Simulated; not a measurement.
**RbS3I (model structure): second-harmonic generation and kin**

How strongly does RbS3I (model structure) double the frequency of light? The cell was made here by substitution or stacking, whether or not such a phase is known. It was built so: All K replaced by Rb and O replaced by S in the R3m structure of KIO3.

Main program and level: unnamed code; DFT, PBE, plane-wave PAW, default files, scalar-relativistic, independent-particle optical response without local fields.

### 1. Starting point

The structure is trigonal, space group R3m (No. 160). The conventional cell has a = 7.755 Å, b = 7.755 Å, c = 9.694 Å, α = 90.00°, β = 90.00°, γ = 120.00°. Nearest to I lie 3 S at 2.19 Å and 7 Rb at 4.73 to 4.79 Å. Nearest to Rb lie 12 S at 3.69 to 4.25 Å and 7 I at 4.73 to 4.79 Å. Nearest to S lie 1 I at 2.19 Å and 4 Rb at 3.69 to 4.25 Å. All K replaced by Rb and O replaced by S in the R3m structure of KIO3. Farther neighbours and most contacts between anions are not listed.

### 2. Relaxation

The structure was built or cut out here, so it is relaxed before any spectrum is computed.

This step: DFT, PBE, plane-wave PAW, default files, scalar-relativistic, relaxation.

The input, input.yaml:

```yaml
crystal:
  lattice:
    - [3.877722, 2.23880384, 3.23131267]
    - [-3.877722, 2.23880384, 3.23131267]
    - [0.0, -4.47760768, 3.23131267]
  atoms:
    - { symbol: I, position: [0.5, 0.5, 0.5] }
    - { symbol: Rb, position: [0.0093, 0.0093, 0.0093] }
    - { symbol: S, position: [0.1072, 0.5442, 0.5442] }
    - { symbol: S, position: [0.5442, 0.5442, 0.1072] }
    - { symbol: S, position: [0.5442, 0.1072, 0.5442] }
kpoints:
  mp_grid: { grid: [4, 4, 4] }
scf:
  occupations: { method: fermi_dirac, width: 0.05 }
hamiltonian:
  xc: pbe
  pseudopotentials: { kind: paw }
output:
  forces: true
  stress: true
relax:
  f_tol: 0.02
  max_steps: 50
  cell: {}
```

Started as:

```
$ dft run input.yaml --threads 4 --pin off --max-ram 8192MiB --backend cpu --events-out ev --progress --plain --runs-dir out
```

Numbers of over 12 decimals in the logs are rounded to 6 here.

Output:

```text
Engine: dft, x86_64-unknown-linux-gnu
Pseudopotentials: kind: paw
Pseudopotential: I, paw, valence charge 17, recommended cutoff 420 eV (normal), I.paw
Pseudopotential: Rb, paw, valence charge 9, recommended cutoff 420 eV (normal), Rb.paw
Pseudopotential: S, paw, valence charge 6, recommended cutoff 420 eV (normal), S.paw
Functional definition: PBE
  parameter kappa = 0.804
[...]
cell:  # Å, volume = 171.2034 Å³
    - [3.620273, 2.090166, 3.770849]
    - [-3.620273, 2.090166, 3.770849]
    - [1.2027550452014982e-17, -4.180331, 3.770849]
  atoms:
    - { symbol: I, position: [0.482853, 0.482853, 0.482853] }
    - { symbol: Rb, position: [0.00356954, 0.00356954, 0.00356954] }
    - { symbol: S, position: [0.058938, 0.579770, 0.579770] }
    - { symbol: S, position: [0.579770, 0.579770, 0.058938] }
    - { symbol: S, position: [0.579770, 0.058938, 0.579770] }
[key lines of the parts left out:]
SCF converged after 6 iterations
Free energy (F): -13486.332562 eV
Fermi energy:    3.443747 eV
P = ⅓ Tr σ = -0.0034 GPa (-0.034 kbar)
```

Run time: 8.8 s. Hardware: 4 threads of Intel Xeon 6975P-C (Granite Rapids), shared host; peak memory 0.46 GiB.

Relaxation path:

```tsv
step	energy less that of the first step (eV)	largest force component (eV/Å)	pressure (GPa)	volume (Å³)
1	0.0000	2.6475	5.63	168.32
2	-0.6368	0.0695	-0.25	172.34
3	-0.6869	0.0466	-0.19	170.53
4	-0.7682	0.1337	0.38	164.35
5	-0.7850	0.1642	0.62	163.31
6	-0.7950	0.0255	0.13	167.22
7	-0.7960	0.0170	0.00	168.94
8*	-0.7989	0.0170	0.04	168.94
9	-0.7997	0.0137	-0.03	170.78
10	-0.7998	0.0109	0.00	171.20
11*	-0.7999	0.0109	0.00	171.20
```

Relaxation steps marked * repeat the geometry before them on a plane-wave basis chosen anew for their cell, so energy and pressure can jump there.

The run keeps the 6 symmetry operations that it works with, so distortions that break them were not tested.

```tsv
cell as run	before	after	change
a (Å)	5.522	5.630	+2.0 %
b (Å)	5.522	5.630	+2.0 %
c (Å)	5.522	5.630	+2.0 %
α (°)	89.22	80.04	-10.3 %
β (°)	89.22	80.04	-10.3 %
γ (°)	89.22	80.04	-10.3 %
volume (Å³/atom)	33.66	34.24	+1.7 %
```

The atoms that moved most (Å, as changes of fractional coordinates times the final cell):

```tsv
atom	dx	dy	dz	length
S4	0.000	0.350	0.086	0.361
S3	-0.303	-0.175	0.086	0.361
S5	0.303	-0.175	0.086	0.361
I1	0.000	0.000	-0.194	0.194
Rb2	0.000	0.000	-0.065	0.065
```

The relaxed structure:

```xyz
5
Lattice="3.6203 2.0902 3.7708 -3.6203 2.0902 3.7708 0.0000 -4.1803 3.7708" Properties=species:S:1:pos:R:3 pbc="T T T"
I     0.0000    0.0000    5.4623
Rb    0.0000    0.0000    0.0404
S    -1.8856   -1.0886    4.5947
S     0.0000    2.1773    4.5947
S     1.8856   -1.0886    4.5947
```

The relaxation ends with a largest force component of 0.011 eV/Å and a pressure of 0.00 GPa.

### 3. Ground state and bands

The self-consistent density comes first; it also tells whether there is a gap, which decides the occupations and the need for a Drude term.

This step: DFT, PBE, plane-wave PAW, default files, scalar-relativistic, ground state.

The input, input.yaml:

```yaml
crystal:
  lattice:
    - [3.6202729712, 2.0901655745, 3.7708490357]
    - [-3.6202729712, 2.0901655745, 3.7708490357]
    - [0.0, -4.1803311489, 3.7708490357]
  atoms:
    - { symbol: I, position: [0.4828534355, 0.4828534355, 0.4828534355] }
    - { symbol: Rb, position: [0.0035695413, 0.0035695413, 0.0035695413] }
    - { symbol: S, position: [0.058937576, 0.5797697236, 0.5797697236] }
    - { symbol: S, position: [0.5797697236, 0.5797697236, 0.058937576] }
    - { symbol: S, position: [0.5797697236, 0.058937576, 0.5797697236] }
kpoints:
  mp_grid: { grid: [4, 4, 4] }
  band_path:
    path:
      - [[0.0, 0.0, 0.0], [0.5, 0.0, 0.0], [0.5, 0.37149585, -0.37149585]]
      - [[0.62850415, 0.5, 0.37149585], [0.5, 0.5, 0.5], [0.0, 0.0, 0.0], [0.43574792, 0.0, -0.43574792]]
      - [[0.56425208, 0.43574792, 0.0], [0.5, 0.5, 0.0], [0.56425208, 0.56425208, 0.37149585], [0.5, 0.5, 0.5]]
      - [[0.5, 0.0, 0.0], [0.62850415, 0.43574792, 0.43574792]]
    npoints: 6
scf:
  occupations: { method: fermi_dirac, width: 0.05 }
  n_extra_bands: 9
hamiltonian:
  xc: pbe
  pseudopotentials: { kind: paw }
output:
  forces: true
  stress: true
  populations: true
  write_bands: true
  write_density: true
  write_potential: true
  elf: true
  volumetric_format: npy
```

Output:

```text
[...]
Crystal: 5 atoms, lattice volume = 171.203 Å³
Basis set: ecut = 420 eV, 3373 PW (Γ), exchange–correlation on 80×80×80 points (8 copies of the dense FFT grid, shifted against one another)
Bands: 31, of which v1, the nominal top of the filled ones, is band 22 counted from 1 (21 counted from 0)
[...]
k-points: 13 of 64 (time reversal used)
[...]
SCF 1 converged in 7 iterations: F = -13486.332562 eV  dr2 = 2.88e-8
[...]
SCF converged after 7 iterations
Free energy (F): -13486.332562 eV
[...]
Fermi energy:    3.443718 eV
[...]
```

It took 2.9 s on 4 threads; peak memory 0.56 GiB; 11 s of CPU time.

This step gave:

```
free energy                  : -13486.3326 eV
Fermi energy                 : 3.444 eV
gap by band count            : 0.4345 eV
electrons                    : 44
symmetry operations          : 6
pressure                     : -0.003309 GPa
volume                       : 171.2 Å³
gap on the path              : 0.4345 eV
least direct gap on the path : 0.4345 eV
```

There is a gap, 0.43 eV on the path. The cell is left with a pressure of 0.0 GPa and forces up to 0.01 eV/Å after its relaxation.

### 4. Spectrum

With the density converged, the vertical transitions are summed over the zone.

This step: DFT, PBE, plane-wave PAW, default files, scalar-relativistic, independent-particle optical response without local fields.

input.yaml, the sections that differ from step 3:

```yaml
kpoints:
  mp_grid: { grid: [4, 4, 4] }
scf:
  occupations: { method: fixed }
output:
  optics:
    e_range: [0, 22]
    de: 0.05
    sigma: 0.15
    nscf_kmesh: { grid: [6, 6, 6] }
    bands: { spectra_wanted_up_to: 22 }
# crystal, hamiltonian: as in step 3
```

Output:

```text
[...]
Crystal: 5 atoms, lattice volume = 171.203 Å³
Basis set: ecut = 420 eV, 3373 PW (Γ)
Bands: 27, of which v1, the nominal top of the filled ones, is band 22 counted from 1 (21 counted from 0)
Symmetry: 6 space group operations
[...]
k-points: 13 of 64 (time reversal used)
[...]
SCF iter   1: F=—  HF=-13486.332851 eV  |F-HF|=—  |Δ(HF+E_count)|=         —  Δρ=2.03e-3  dr2=6.59e-3  ethr=1.77e-3  ⟨swp⟩=5.5  Hψ=1553  notcnv=0  defer=32
[...]
SCF iter  11: F=-13486.332702 eV  HF=-13486.332702 eV  |F-HF|=5.46e-12  |Δ(HF+E_count)|=  1.82e-11  Δρ=1.84e-8  dr2=1.02e-12  ethr=1.00e-12  ⟨swp⟩=13.2  Hψ=1632  notcnv=0
SCF 1 converged in 11 iterations: F = -13486.332702 eV  dr2 = 1.02e-12
[...]
NSCF: frozen V_eff on 32 k-points
[...]
output.optics: what the bands over the 101 summed would add to eps1, eps2 and the energy-loss function is held between a lower and an upper bound (6 Lanczos steps). eps1, eps2 and their loss function (loss_summed_bands) are given on every row as the summed bands alone make them. Along an axis, on a row where the two bounds hold the loss function to about 1 % of the greater of itself and 0.5 % of |1/eps|, its cell (loss_completed) is given, with the completed eps1 and eps2 that it is formed of (a cell that is left empty reads nan in the table and null in the record). The two bounds hold it so along every axis on all 441 rows up to 22.000 eV. [rest of the remark cut]
SCF converged after 11 iterations
Free energy (F): -13486.332702 eV
[...]
Internal energy: -13486.332702 eV  (E = F + TS)
E sigma→0 (E₀):  -13486.332702 eV
Fermi energy:    3.214044 eV
[...]
--- Band table (eV; the first three rows and the last of 13) ---
  k-point 0: bands = [... 18 lower, 2.2103, 2.5126, 2.5126, 2.9853, 4.3991, 6.2401, 6.2401, 7.0399, ... 1 higher]
  k-point 1: bands = [... 18 lower, 2.0431, 2.3100, 2.3758, 2.7629, 4.9458, 5.8660, 6.5749, 7.6708, ... 1 higher]
  k-point 2: bands = [... 18 lower, 2.0179, 2.1320, 2.5448, 2.6518, 5.1737, 5.4265, 6.8534, 8.4897, ... 1 higher]
  k-point 12: bands = [... 18 lower, 2.5762, 2.9787, 2.9787, 3.2140, 3.6482, 4.7340, 4.7340, 8.0987, ... 1 higher]
```

Run time: 29 s. Hardware: 4 threads; peak memory 1.7 GiB.

Read-outs, printed or worked out from the files:

- electronic dielectric constant ε∞, mean over x, y and z (by symmetry where fewer were run): 8.603
- absorption onset, first axis (α over 10⁴ cm⁻¹, or the direct gap if that lies higher): 0.6615 eV
- main peak of Im epsilon, first axis: 2.521 eV
- photocurrent from vertical transitions in a film 500 nm thick on a perfect mirror (two passes), AM1.5G, no front reflection, all carriers collected: 61.57 mA/cm²
- least direct gap on the mesh: 0.4342 eV
- bands summed: 101
- spectra valid up to: 28.70 eV
- program's estimate of the k-sum error in Im epsilon: 0.12 %
- electrons in the f-sum: 38.00

Table of Im ε by photon energy; read off at these points:

```tsv
photon energy (eV)	E ∥ x or y	E ∥ z
0.00	0	0
0.50	0.128	0.00111
1.00	3.54	0.311
1.50	6.75	1.43
2.00	9.64	2.47
2.50	10.8	3.37
3.00	7.62	2.27
3.50	4.59	1.65
4.00	2.93	0.849
4.50	1.28	0.560
5.00	0.643	0.607
5.50	1.91	2.12
6.00	3.79	3.63
6.50	5.58	3.31
7.00	8.45	6.71
7.15	8.03	7.20
7.50	5.44	5.08
8.00	4.05	3.70
8.50	3.73	2.86
9.00	2.68	2.13
9.50	1.75	2.73
10.00	1.80	2.40
10.50	1.50	2.65
11.00	1.10	2.55
11.50	1.17	2.20
12.00	1.25	2.12
12.50	1.26	2.17
13.00	0.917	1.67
13.50	0.793	1.59
14.00	0.677	1.19
14.50	0.600	0.999
15.00	0.626	1.05
15.50	0.642	0.934
16.00	1.01	0.845
16.50	1.18	0.956
17.00	1.05	0.77
17.50	1.18	0.990
18.00	0.969	1.23
18.50	0.890	0.918
19.00	0.752	0.757
19.50	0.583	0.809
20.00	0.406	0.572
20.50	0.384	0.281
21.00	0.352	0.298
21.50	0.284	0.377
22.00	0.257	0.315
```

The most distinct maxima of the Im ε (E ∥ x or y) lie at 2.50 and 7.05 eV, the highest at 2.5 eV. 

### 5. Second-order susceptibility

The static χ(2) follows from first-order wave functions by the 2n+1 theorem, local fields included.

This step: DFT, PBE, plane-wave PAW, default files, scalar-relativistic, static second-order response by perturbation theory.

Changes to input.yaml since step 4:

```diff
@@ -18,8 +18,3 @@
   pseudopotentials: { kind: paw }
-output:
-  optics:
-    e_range: [0, 22]
-    de: 0.05
-    sigma: 0.15
-    nscf_kmesh: { grid: [6, 6, 6] }
-    bands: { spectra_wanted_up_to: 22 }
+dielectric:
+  raman: true
```

Output:

```text
[...]
Crystal: 5 atoms, lattice volume = 171.203 Å³
Basis set: ecut = 420 eV, 3373 PW (Γ), exchange–correlation on 80×80×80 points (8 copies of the dense FFT grid, shifted against one another)
Bands: 27, of which v1, the nominal top of the filled ones, is band 22 counted from 1 (21 counted from 0)
[...]
k-points: 24 of 64 (irreducible under 2 space group operations, time reversal used)
[...]
SCF 1 converged in 10 iterations: F = -13486.332510 eV  dr2 = 1.37e-11
[...]
DFPT response loops at Γ: preconditioner auto → Resta (q_TF=auto, 2.175 Å⁻¹)  ε∞=11.8 (no band partly filled); β = 1.00, the filter's whole step (`scf.mixing.beta` (0.50) is not read by the response loops at its default; to damp them type it under 1.00, their step now; it binds the ground state too); Broyden in place of MSR1
[...]
Bands: 23, of which v1, the nominal top of the filled ones, is band 22 counted from 1 (21 counted from 0)
k-points: 60
[...]
SCF 1 converged in 7 iterations: F = -13486.331283 eV  dr2 = 3.84e-11
[...]
SCF converged after 10 iterations
Free energy (F): -13486.332510 eV
[...]
Fermi energy:    3.214029 eV
[...]
ε∞ (high-frequency dielectric tensor):
[...]
solved inside a basis spanned on kpoints, on 8×8×8 k-points transformed towards the longest dipole: ε∞ is read to err by 3.4e-2, Z* by 3.0e-2 e (field_mesh: kpoints solves on kpoints); Z* is corrected for what the basis lacks
[...]
```

It took 2.2 min on 4 threads; peak memory 2.1 GiB.

This step gave:

```
largest chi(2) component at low energy : 170.8 pm/V
```

Static second-order susceptibility; symmetry ties some of these components together. Chi2, by row:

```tsv
component	χ(2) (pm/V)	d (pm/V)
xxy	170.8	85.41
xxz	19.55	9.77
yyy	-170.8	-85.41
yyz	19.55	9.77
zzz	118.5	59.23
```

### 6. Results

```json
{
  "gap on the path": "0.434 eV",
  "least direct gap on the path": "0.434 eV",
  "electronic dielectric constant ε∞, mean over x, y and z (by symmetry where fewer were run) (independent particles)": "8.60",
  "absorption onset, first axis (α over 10⁴ cm⁻¹, or the direct gap if that lies higher)": "0.661 eV",
  "main peak of Im epsilon, first axis": "2.52 eV",
  "photocurrent from vertical transitions in a film 500 nm thick on a perfect mirror (two passes), AM1.5G, no front reflection, all carriers collected": "61.6 mA/cm²",
  "largest chi(2) component at low energy (second-order susceptibility)": "171 pm/V"
}
```

What this shows: The largest component at low energy is 171 pm/V. In the base spectrum excitons and phonon-assisted transitions are missing, and so are local fields; PBE gaps are as a rule too small, which pulls the onset down and ε∞ up. In the base run ε includes the program's bounded estimate of what the bands above those summed add. Spin-orbit coupling is left out although heavy atoms are present.

[Logs are printed without paths, hosts, clocks, repeated set-up lines and the standing remarks that a program may print on its own settings, such as how far it seeks lower states.]

[Hosts, paths, dates, database ids (printed as entryN), source tags and the programs' standing remarks are cut or masked in the printed files.]
